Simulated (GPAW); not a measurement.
# A GW chain in GPAW: GeAs (P-1)

Aim: the G0W0 gap of GeAs (P-1) on LDA, step by step.

Main program and level: GPAW 26.7.0; LDA and many-body steps on it, plane waves.

## (1) The starting structure

The cell holds 12 atoms: 6 Ge and 6 As. Its edges and angles: a = 3.788 Å, b = 8.468 Å, c = 9.823 Å, α = 75.1°, β = 90.0°, γ = 77.1°.

As a file:

```cif
data_structure
_symmetry_space_group_name_H-M 'P-1'
_symmetry_Int_Tables_number 2
_cell_length_a 3.7876
_cell_length_b 8.4685
_cell_length_c 9.8231
_cell_angle_alpha 75.128
_cell_angle_beta 89.974
_cell_angle_gamma 77.118
_cell_volume 296.32
loop_
_atom_site_label
_atom_site_type_symbol
_atom_site_symmetry_multiplicity
_atom_site_Wyckoff_symbol
_atom_site_fract_x
_atom_site_fract_y
_atom_site_fract_z
_atom_site_occupancy
Ge1 Ge 2 i 0.26012 0.47968 0.20910 1
Ge2 Ge 2 i 0.36822 0.26157 0.08083 1
Ge3 Ge 2 i 0.93181 0.13502 0.40941 1
As1 As 2 i 0.66232 0.67574 0.17752 1
As2 As 2 i 0.96077 0.07493 0.17438 1
As3 As 2 i 0.34634 0.30657 0.45300 1
```

The cell and positions are those that the Materials Project relaxed with its own functionals (PBE, PBE+U or r2SCAN), kept fixed.

## (2) Ground state

This step: GPAW 26.7.0; DFT, LDA, plane waves, PAW.

The ground-state density comes first.

The input, run.py:

```python
import json
import numpy as np
from gpaw.mpi import world
from ase import Atoms
from gpaw import GPAW, PW, FermiDirac

atoms = Atoms(['Ge', 'Ge', 'Ge', 'Ge', 'Ge', 'Ge', 'As', 'As', 'As', 'As', 'As', 'As'],
    cell=[[3.7876454951, 0.0000000000, 0.0000000000],
      [1.8879958099, 8.2553302253, 0.0000000000],
      [0.0043951071, 2.5853590647, 9.4767203670]],
    scaled_positions=[[0.2601205800, 0.4796825300, 0.2091010500],
      [0.7398794200, 0.5203174700, 0.7908989500],
      [0.3682246700, 0.2615651100, 0.0808301800],
      [0.6317753300, 0.7384348900, 0.9191698200],
      [0.9318135800, 0.1350156200, 0.4094099100],
      [0.0681864200, 0.8649843800, 0.5905900900],
      [0.6623219300, 0.6757410200, 0.1775184300],
      [0.3376780700, 0.3242589800, 0.8224815700],
      [0.9607678900, 0.0749298800, 0.1743752100],
      [0.0392321100, 0.9250701200, 0.8256247900],
      [0.3463418400, 0.3065708000, 0.4530043400],
      [0.6536581600, 0.6934292000, 0.5469956600]],
    pbc=(True, True, True))
calc = GPAW(mode=PW(450),
    xc='LDA',
    kpts={'size': (6, 4, 4), 'gamma': True},
    occupations=FermiDirac(0.001),
    nbands=-12,
    convergence={'density': 1e-6, 'bands': -3},
    maxiter=100,
    txt='gs.txt')
atoms.calc = calc
res = {'energy': atoms.get_potential_energy()}
kpts = calc.get_ibz_k_points()
res['kpts'] = kpts
res['eigenvalues'] = [calc.get_eigenvalues(kpt=k) for k in range(len(kpts))]
res['n_electrons'] = calc.get_number_of_electrons()
calc.write('gs.gpw')

if world.rank == 0:
    with open('result.json', 'w') as f:
        json.dump(res, f, default=lambda x: x.tolist())
```

Launch:

```
$ mpirun -n 4 gpaw python run.py
```

Numbers of over 12 decimals in the logs are rounded to 6 here.

The log of the run:

```text
__  _  _
 | _ |_)|_||  |
 |__||  | ||/\| - 26.7.0

Input parameters:
  mode=PW(ecut=450.000000),
  convergence={'density': 1e-06, 'bands': -3},
  kpts=MonkhorstPack(size=(6, 4, 4), gamma=True),
  maxiter=100,
  nbands=-12,
  occupations=Occupations(name='fermi-dirac', width=0.001, fixmagmom=False),
  xc=XC(name='LDA')
  [... matrices ...]
Diagonalizing LCAO Hamiltonian
Converting LCAO to pw mode

             As Ge

               Ge
         As Ge

               As

         As

            Ge As
         Ge

        Ge As

Atoms  # Å, Bohr magnetons
|    | symbol |        x |        y |        z |    initial magnetic moments |
|  0 |     Ge | 1.891802 | 4.500539 | 1.981592 | ( 0.0000,  0.0000,  0.0000) |
|  1 |     Ge | 3.788234 | 6.340150 | 7.495128 | ( 0.0000,  0.0000,  0.0000) |
|  2 |     Ge | 1.888894 | 2.368281 | 0.766005 | ( 0.0000,  0.0000,  0.0000) |
|  3 |     Ge | 3.791143 | 8.472408 | 8.710715 | ( 0.0000,  0.0000,  0.0000) |
|  4 |     Ge | 3.786088 | 2.173070 | 3.879863 | ( 0.0000,  0.0000,  0.0000) |
|  5 |     Ge | 1.893949 | 8.667619 | 5.596857 | ( 0.0000,  0.0000,  0.0000) |
|  6 |     As | 3.785217 | 6.037414 | 1.682293 | ( 0.0000,  0.0000,  0.0000) |
|  7 |     As | 1.894819 | 4.803275 | 7.794428 | ( 0.0000,  0.0000,  0.0000) |
|  8 |     As | 3.781282 | 1.069393 | 1.652505 | ( 0.0000,  0.0000,  0.0000) |
|  9 |     As | 1.898755 | 9.771296 | 7.824215 | ( 0.0000,  0.0000,  0.0000) |
| 10 |     As | 1.892615 | 3.702022 | 4.292995 | ( 0.0000,  0.0000,  0.0000) |
| 11 |     As | 3.787421 | 7.138667 | 5.183725 | ( 0.0000,  0.0000,  0.0000) |

Unit cell  # Å
| periodic |        x |        y |        z |  lengths |    angles |
|      yes | 3.787645 | 0.000000 | 0.000000 | 3.787645 | 75.127521 |
|      yes | 1.887996 | 8.255330 | 0.000000 | 8.468471 | 89.974364 |
|      yes | 0.004395 | 2.585359 | 9.476720 | 9.823051 | 77.117986 |

Number of symmetries: 2
Symmetry operations  # r_c * U_cc + t_c -> r_c
|   | kind |            matrix            |
| 0 |  E   |  1, 0, 0,  0, 1, 0,  0, 0, 1 |
| 1 |  i   | -1, 0, 0,  0,-1, 0,  0, 0,-1 |

BZ-sampling:
  Number of BZ points: 96
  Number of IBZ points: 52

  Monkhorst-Pack size: [6, 4, 4]
  Monkhorst-Pack shift: [0.083333, 0.125, 0.125]

K-points  # in reciprocal-cell coordinates
|     |                                coordinates |     weight |
|   0 | (  0.00000000,   0.00000000,   0.00000000) | 0.01041667 |
|   1 | (  0.00000000,   0.00000000,   0.25000000) | 0.02083333 |
|   2 | (  0.00000000,   0.00000000,   0.50000000) | 0.01041667 |
|   3 | (  0.00000000,   0.25000000,  -0.25000000) | 0.02083333 |
|   4 | (  0.00000000,   0.25000000,   0.00000000) | 0.02083333 |
|   5 | (  0.00000000,   0.25000000,   0.25000000) | 0.02083333 |
|   6 | (  0.00000000,   0.25000000,   0.50000000) | 0.02083333 |
|   7 | (  0.00000000,   0.50000000,   0.00000000) | 0.01041667 |
|   8 | (  0.00000000,   0.50000000,   0.25000000) | 0.02083333 |
|   9 | (  0.00000000,   0.50000000,   0.50000000) | 0.01041667 |
| ... |                                            |            |
|  51 | (  0.50000000,   0.50000000,   0.50000000) | 0.01041667 |

Plane wave coefficients: 6470
Cutoff: 450.000000 eV

Spin-components: 1 (collinear spins)
Bands:           39
Projectors:      60
Spin-degeneracy: 2
Datatype:        complex128

  Storage: CPU
  Wave functions: 208_673_088 bytes (52_168_272 per core)
  Projectors: 165_868_352 bytes (41_467_088 per core)
  [... matrices ...]
Parallelization:
  kpt:    4
  domain: 1
  band:   1

Density:
  Valence electrons: 54.0
  Components: 1
  Grid points: [20 42 49]
  Charge: 0.0  # |e|

Potential:
  Grid points: [20 42 49]

species:
  Ge:
    name:    Germanium
    Z:       32.0
    valence: 4
    core:    28
    charge:  0.0  # [|e|]
    compensation charges:
      type: gauss
      rc: 0.32  # [Å]
      lmax: 2
    cutoffs:
      filter: 1.77  # [Å]
      core: 3.42  # [Å]
    projectors
    | kind |    occ | energy [eV] | rcut [Å] |
    |   4s |  2.000 |     -11.940 |    1.005 |
    |   4p |  2.000 |      -4.047 |    1.005 |
    |    s |        |      15.272 |    1.005 |
    |    p |        |      23.164 |    1.005 |
    |    d |        |       0.000 |    1.005 |

    Using partial waves for Ge as LCAO basis

  As:
    name:    Arsenic
    Z:       33.0
    valence: 5
    core:    28
    charge:  0.0  # [|e|]
    compensation charges:
      type: gauss
      rc: 0.33  # [Å]
      lmax: 2
    cutoffs:
      filter: 1.87  # [Å]
      core: 2.96  # [Å]
    projectors
    | kind |    occ | energy [eV] | rcut [Å] |
    |   4s |  2.000 |     -14.691 |    1.058 |
    |   4p |  3.000 |      -5.342 |    1.058 |
    |    s |        |      12.520 |    1.058 |
    |    p |        |      21.869 |    1.058 |
    |    d |        |       0.000 |    1.058 |

    Using partial waves for As as LCAO basis

Reference energy: -710626.353229  # eV

eigensolver:
  PPCG
  Converge bands: -3
  niter=2

density mixing:
  MSR1-Mixer
  Pratt-step length: 0.05
  Maximum mixing coefficient: 0.75
  Old densities: 10
  SVD Regularization: 0.005
  Good broyden scale: 1.0
  Trust region scale: 1.0
  Backstep threshold: 4.0
  History deletion threshold: 6.0
  Fourier metric: weight=20.0, sigma=0.015

occupation numbers:
  Fermi-Dirac:
    width: 0.0010  # eV

poisson solver:
  ecut: 3600.000000  # eV

xc functional:
  name: None

Initialization done in: 2.743 s

convergence criteria:
- Maximum integral of absolute [dens]ity change: 1e-06 electrons / valence electron
- Maximum [total energy] change in last 3 cyles: 0.0005 eV / valence electron
- Maximum integral of absolute [eigenst]ate change: 4e-08 eV^2 / valence electron
maximum number of iterations: 100

SCF iterations
|iter     |     time |      energy | eigst |  dens |
|iter:   1|  |  -63.937925 | -0.03 |       |
|iter:   2|  |  -63.913735 | -1.43 | -0.99 |
|iter:   3|  |  -64.575636 | -1.17 | -1.02 |
|iter:   4|  |  -63.884854 | -0.94 | -1.18 |
|iter:   5|  |  -63.472064 | -1.58 | -1.34 |
|iter:   6|  |  -63.457966 | -2.58 | -2.04 |
|iter:   7|  |  -63.453952c| -3.27 | -2.32 |
|iter:   8|  |  -63.453927c| -3.81 | -2.86 |
|iter:   9|  |  -63.453819c| -4.20 | -3.09 |
|iter:  10|  |  -63.453817c| -4.58 | -3.57 |
|iter:  11|  |  -63.453817c| -4.91 | -4.00 |
|iter:  12|  |  -63.453817c| -5.19 | -4.47 |
|iter:  13|  |  -63.453817c| -5.50 | -5.17 |
|iter:  14|  |  -63.453817c| -5.76 | -5.73 |
|iter:  15|  |  -63.453817c| -6.07 | -6.29c|
|iter:  16|  |  -63.453817c| -6.33 | -6.79c|
|iter:  17|  |  -63.453817c| -6.62 | -7.30c|
|iter:  18|  |  -63.453817c| -6.88 | -7.59c|
|iter:  19|  |  -63.453817c| -7.17 | -8.01c|
|iter:  20|  |  -63.453817c| -7.40c| -8.51c|

Converged in 20 steps
SCF loop duration: 114.809 s (5.740 s/step)
Energy contributions relative to reference atoms: (reference = -710626.353229)
  [... matrices ...]
Energy contributions:
  Kinetic:         128.023213
  Coulomb:        -121.472643
  Zero:             -0.012089
  External:          0.000000
  Xc:              -69.992298
  Entropy:          -0.000000
  Spinorbit:         0.000000
  ----------------------------
  Free energy:     -63.453817
  Extrapolated:    -63.453817

dipole moment: (0.001030, 0.001965, 0.001718)  # |e|*Ang

Fermi level: 4.918
Eigenvalues  # (at kpt = [0.000, 0.000, 0.000])
| band index |      eig [eV] | occ [0-2] |
|          0 |        -8.827 |     2.000 |
|        ... |               |           |
|         19 |         2.747 |     2.000 |
|         20 |         3.156 |     2.000 |
|         21 |         3.158 |     2.000 |
|         22 |         3.349 |     2.000 |
|         23 |         3.430 |     2.000 |
|         24 |         3.480 |     2.000 |
|         25 |         3.520 |     2.000 |
|         26 |         3.671 |     2.000 |
|         27 |         5.495 |     0.000 |
[...]
|         31 |         6.737 |     0.000 |
|         32 |         6.884 |     0.000 |
|         33 |         7.436 |     0.000 |
|         34 |         7.480 |     0.000 |
|        ... |               |           |
|         38 |         9.169 |     0.000 |

Gap: 0.438 eV
Transition (v -> c):
  (s=0, k=9, n=26, [0.00, 0.50, 0.50]) -> (s=0, k=9, n=27, [0.00, 0.50, 0.50])
No difference between direct/indirect transitions
# Writing to gs.gpw (mode='')
  [... matrices ...]
```

Elapsed: 2 min, on 4 MPI ranks of Arm Neoverse V1, shared host; peak memory 1.2 GiB.

This step gave:

* total energy: -63.4538 eV
* gap: 0.4377 eV
* k of the valence top: 0, 0.5, 0.5
* k of the conduction bottom: 0, 0.5, 0.5
* least direct gap: 0.4377 eV

The gap is direct, at (0.000, 0.500, 0.500).

## (3) Bands along the symmetry lines

The cheap functional maps the bands first; the places of the edges decide which points the dearer methods must see.

The input, run.py:

```python
import json
import numpy as np
from gpaw.mpi import world
from gpaw import GPAW

path = [[0.000000, 0.000000, 0.000000],
    [0.062500, 0.000000, 0.000000],
    [0.125000, 0.000000, 0.000000],
    [0.187500, 0.000000, 0.000000],
    [0.250000, 0.000000, 0.000000],
    [0.312500, 0.000000, 0.000000],
    [0.375000, 0.000000, 0.000000],
    [0.437500, 0.000000, 0.000000],
    [0.500000, 0.000000, 0.000000],
    [0.000000, 0.000000, 0.500000],
    [0.000000, 0.000000, 0.437500],
    [0.000000, 0.000000, 0.375000],
    [0.000000, 0.000000, 0.312500],
    [0.000000, 0.000000, 0.250000],
    [0.000000, 0.000000, 0.187500],
    [0.000000, 0.000000, 0.125000],
    [0.000000, 0.000000, 0.062500],
    [0.000000, 0.000000, 0.000000],
    [0.000000, -0.062500, 0.000000],
    [0.000000, -0.125000, 0.000000],
    [0.000000, -0.187500, 0.000000],
    [0.000000, -0.250000, 0.000000],
    [0.000000, -0.312500, 0.000000],
    [0.000000, -0.375000, 0.000000],
    [0.000000, -0.437500, 0.000000],
    [0.000000, -0.500000, 0.000000],
    [-0.500000, -0.500000, -0.500000],
    [-0.437500, -0.437500, -0.437500],
    [-0.375000, -0.375000, -0.375000],
    [-0.312500, -0.312500, -0.312500],
    [-0.250000, -0.250000, -0.250000],
    [-0.187500, -0.187500, -0.187500],
    [-0.125000, -0.125000, -0.125000],
    [-0.062500, -0.062500, -0.062500],
    [0.000000, 0.000000, 0.000000],
    [0.000000, -0.062500, -0.062500],
    [0.000000, -0.125000, -0.125000],
    [0.000000, -0.187500, -0.187500],
    [0.000000, -0.250000, -0.250000],
    [0.000000, -0.312500, -0.312500],
    [0.000000, -0.375000, -0.375000],
    [0.000000, -0.437500, -0.437500],
    [0.000000, -0.500000, -0.500000],
    [-0.500000, -0.500000, 0.000000],
    [-0.437500, -0.437500, 0.000000],
    [-0.375000, -0.375000, 0.000000],
    [-0.312500, -0.312500, 0.000000],
    [-0.250000, -0.250000, 0.000000],
    [-0.187500, -0.187500, 0.000000],
    [-0.125000, -0.125000, 0.000000],
    [-0.062500, -0.062500, 0.000000],
    [0.000000, 0.000000, 0.000000],
    [0.062500, 0.000000, -0.062500],
    [0.125000, 0.000000, -0.125000],
    [0.187500, 0.000000, -0.187500],
    [0.250000, 0.000000, -0.250000],
    [0.312500, 0.000000, -0.312500],
    [0.375000, 0.000000, -0.375000],
    [0.437500, 0.000000, -0.437500],
    [0.500000, 0.000000, -0.500000]]
calc = GPAW('gs.gpw').fixed_density(kpts=path,
    symmetry='off',
    nbands=37,
    convergence={'bands': 33},
    txt='bands.txt')
res = {}
kpts = calc.get_ibz_k_points()
res['kpts'] = kpts
res['eigenvalues'] = [calc.get_eigenvalues(kpt=k) for k in range(len(kpts))]
res['n_electrons'] = calc.get_number_of_electrons()

if world.rank == 0:
    with open('result.json', 'w') as f:
        json.dump(res, f, default=lambda x: x.tolist())
```

Launch:

```
$ mpirun -n 4 gpaw python run.py
```

The log of the run:

```text
Diagonalizing LCAO Hamiltonian
Converting LCAO to pw mode
convergence criteria:
- Maximum integral of absolute [eigenst]ate change: 4e-08 eV^2 / valence electron
maximum number of iterations: 100

SCF iterations
|iter     |     time |      energy | eigst |  dens |
|iter:   1|  |             | -0.19 |       |
|iter:   2|  |             | -1.63 |       |
|iter:   3|  |             | -2.62 |       |
[...]
|iter:  14|  |             | -6.98 |       |
|iter:  15|  |             | -7.22 |       |
|iter:  16|  |             | -7.53c|       |
SCF steps: 16
  __  _  _
 | _ |_)|_||  |
 |__||  | ||/\| - 26.7.0

Input parameters:
  mode=PW(ecut=450.000000),
  convergence={'bands': 33},
  gpts=array([20, 42, 49]),
  kpts=KPoints(kpts=array([[ 0.    ,  0.    ,  0.    ],
         [ 0.0625,  0.    ,  0.    ],
         [ 0.125 ,  0.    ,  0.    ],
         [ 0.1875,  0.    ,  0.    ],
         [ 0.25  ,  0.    ,  0.    ],
         [ 0.3125,  0.    ,  0.    ],
         [ 0.375 ,  0.    ,  0.    ],
         [ 0.4375,  0.    ,  0.    ],
[...]
[ 0.    ,  0.    ,  0.4375],
[...]
[ 0.    ,  0.    ,  0.3125],
[...]
[ 0.    ,  0.    ,  0.1875],
[...]
[ 0.    ,  0.    ,  0.0625],
[...]
[ 0.    , -0.0625,  0.    ],
[...]
[ 0.    , -0.1875,  0.    ],
[...]
[ 0.    , -0.3125,  0.    ],
[...]
[ 0.    , -0.4375,  0.    ],
[...]
[-0.5   , -0.5   , -0.5   ],
         [-0.4375, -0.4375, -0.4375],
         [-0.375 , -0.375 , -0.375 ],
         [-0.3125, -0.3125, -0.3125],
         [-0.25  , -0.25  , -0.25  ],
         [-0.1875, -0.1875, -0.1875],
[...]
[-0.0625, -0.0625, -0.0625],
[...]
[ 0.    , -0.0625, -0.0625],
[...]
[ 0.    , -0.1875, -0.1875],
[...]
[ 0.    , -0.3125, -0.3125],
[...]
[ 0.    , -0.4375, -0.4375],
[...]
[-0.4375, -0.4375,  0.    ],
[...]
[-0.3125, -0.3125,  0.    ],
         [-0.25  , -0.25  ,  0.    ],
         [-0.1875, -0.1875,  0.    ],
         [-0.125 , -0.125 ,  0.    ],
         [-0.0625, -0.0625,  0.    ],
[...]
[ 0.0625,  0.    , -0.0625],
[...]
[ 0.1875,  0.    , -0.1875],
         [ 0.25  ,  0.    , -0.25  ],
         [ 0.3125,  0.    , -0.3125],
         [ 0.375 ,  0.    , -0.375 ],
         [ 0.4375,  0.    , -0.4375],
         [ 0.5   ,  0.    , -0.5   ]])),
  maxiter=100,
  nbands=37,
  occupations=Occupations(name='fermi-dirac', width=0.001, fixmagmom=False),
  parallel={},
  symmetry=Symmetry(point_group=False, time_reversal=False),
  xc=XC(name='LDA')
```

Run time: 94 s. Hardware: 4 MPI ranks; peak memory 1.4 GiB; 6.2 min of CPU time.

This step gave:

| Property | Result |
| --- | --- |
| gap | 0.4377 eV |
| k of the valence top | 0, -0.5, -0.5 |
| k of the conduction bottom | 0, -0.5, -0.5 |
| least direct gap | 0.4377 eV |

The gap is 0.438 eV, as in the run before at this level.

Electronic bands along the path, in eV, zero at the top of the highest filled band:

```
     point  band 24  band 25  band 26  band 27  band 28  band 29  band 30  band 31
         Γ    -1.27    -1.22    -1.18    -1.03     0.79     1.20     1.78     1.84
   halfway    -1.56    -1.47    -1.45    -0.98     1.41     1.66     1.81     2.04
         X    -2.11    -2.11    -1.99    -1.70     0.95     1.30     1.61     1.80
 jump to Y    -1.12    -1.09    -0.80    -0.72     1.08     1.15     1.24     1.62
   halfway    -1.44    -1.17    -0.88    -0.81     0.93     1.26     1.52     1.74
         Γ    -1.27    -1.22    -1.18    -1.03     0.79     1.20     1.78     1.84
   halfway    -1.19    -1.17    -0.90    -0.43     0.81     1.20     1.30     1.46
         Z    -0.90    -0.74    -0.32    -0.29     0.66     1.18     1.20     1.30
jump to R2    -2.08    -1.83    -1.03    -0.95     0.70     0.84     0.98     1.87
   halfway    -1.69    -1.56    -1.24    -0.81     1.33     1.51     1.54     1.96
         Γ    -1.27    -1.22    -1.18    -1.03     0.79     1.20     1.78     1.84
   halfway    -1.13    -1.12    -1.04    -0.70     0.77     1.07     1.30     1.58
        T2    -1.04    -0.96    -0.41     0.00     0.44     0.72     1.05     1.07
jump to U2    -2.12    -2.11    -2.00    -1.71     0.95     1.30     1.60     1.79
   halfway    -1.56    -1.47    -1.45    -0.97     1.42     1.66     1.81     2.03
         Γ    -1.27    -1.22    -1.18    -1.03     0.79     1.20     1.78     1.84
   halfway    -1.68    -1.56    -1.24    -0.81     1.33     1.51     1.54     1.96
        V2    -2.08    -1.83    -1.03    -0.95     0.71     0.84     0.98     1.88
```

## (4) Empty states on the mesh, 4×2×2 mesh, 682 bands

The sums over transitions need many empty states on a uniform mesh; this step solves for them.

The input, run.py:

```python
import json
import numpy as np
from gpaw.mpi import world
from gpaw import GPAW

calc = GPAW('gs.gpw').fixed_density(kpts={'size': (4, 2, 2), 'gamma': True},
    parallel={'domain': 1, 'band': 1},
    txt='nscf.txt')
calc.diagonalize_full_hamiltonian(nbands=682)
calc.write('full.gpw', mode='all')
res = {}
kpts = calc.get_ibz_k_points()
res['kpts'] = kpts
res['eigenvalues'] = [calc.get_eigenvalues(kpt=k) for k in range(len(kpts))]
res['n_electrons'] = calc.get_number_of_electrons()

if world.rank == 0:
    with open('result.json', 'w') as f:
        json.dump(res, f, default=lambda x: x.tolist())
```

Launch:

```
$ mpirun -n 4 gpaw python run.py
```

The log of the run:

```text
Diagonalizing LCAO Hamiltonian
Converting LCAO to pw mode
convergence criteria:
- Maximum integral of absolute [eigenst]ate change: 4e-08 eV^2 / valence electron
maximum number of iterations: 100

SCF iterations
|iter     |     time |      energy | eigst |  dens |
|iter:   1|  |             | -0.03 |       |
|iter:   2|  |             | -1.37 |       |
|iter:   3|  |             | -2.16 |       |
[...]
|iter:  22|  |             | -6.94 |       |
|iter:  23|  |             | -7.19 |       |
|iter:  24|  |             | -7.41c|       |
SCF steps: 24
  __  _  _
 | _ |_)|_||  |
 |__||  | ||/\| - 26.7.0

Input parameters:
  mode=PW(ecut=450.000000),
  convergence={'density': 1e-06, 'bands': -3},
  gpts=array([20, 42, 49]),
  kpts=MonkhorstPack(size=(4, 2, 2), gamma=True),
  maxiter=100,
  nbands=39,
  occupations=Occupations(name='fermi-dirac', width=0.001, fixmagmom=False),
  parallel={'domain': 1, 'band': 1},
  xc=XC(name='LDA')
Matrix size: 6470x6470
# Writing to full.gpw (mode='all')
  [... matrices ...]

timing:  # [seconds]
  Total: 750.479  # ━━━━━━━━━━━━━━━━━━━━━━━━━━━━━━━━━━━━━━━━━━━━━━━━━━━━━━━━━
```

It took 13 min on 4 MPI ranks; peak memory 15 GiB; 52 min of CPU time.

This step gave:

```yaml
gap: 0.4377 eV
k_of_the_valence_top: 0, 0.5, 0.5
k_of_the_conduction_bottom: 0, 0.5, 0.5
least_direct_gap: 0.4377 eV
k_points_computed: 12
lowest_point_of_the_top_converged_band_above_the_valence_top: 88.6634 eV
```

On this mesh the gap is 0.438 eV.

(Continued in part 2 of 2.)

[Paths, hosts, dates, memory and timing lines, banners, echoed tables and standing remarks are left out of the program output.]

[Logs are printed without paths, hosts, clocks, repeated set-up lines and the standing remarks that a program may print on its own settings, such as how far it seeks lower states.]

[Runs of the session that timed out or met a known fault of the program may be left out.]

[Hosts, paths, dates, database ids (printed as entryN), source tags and the programs' standing remarks are cut or masked in the printed files.]
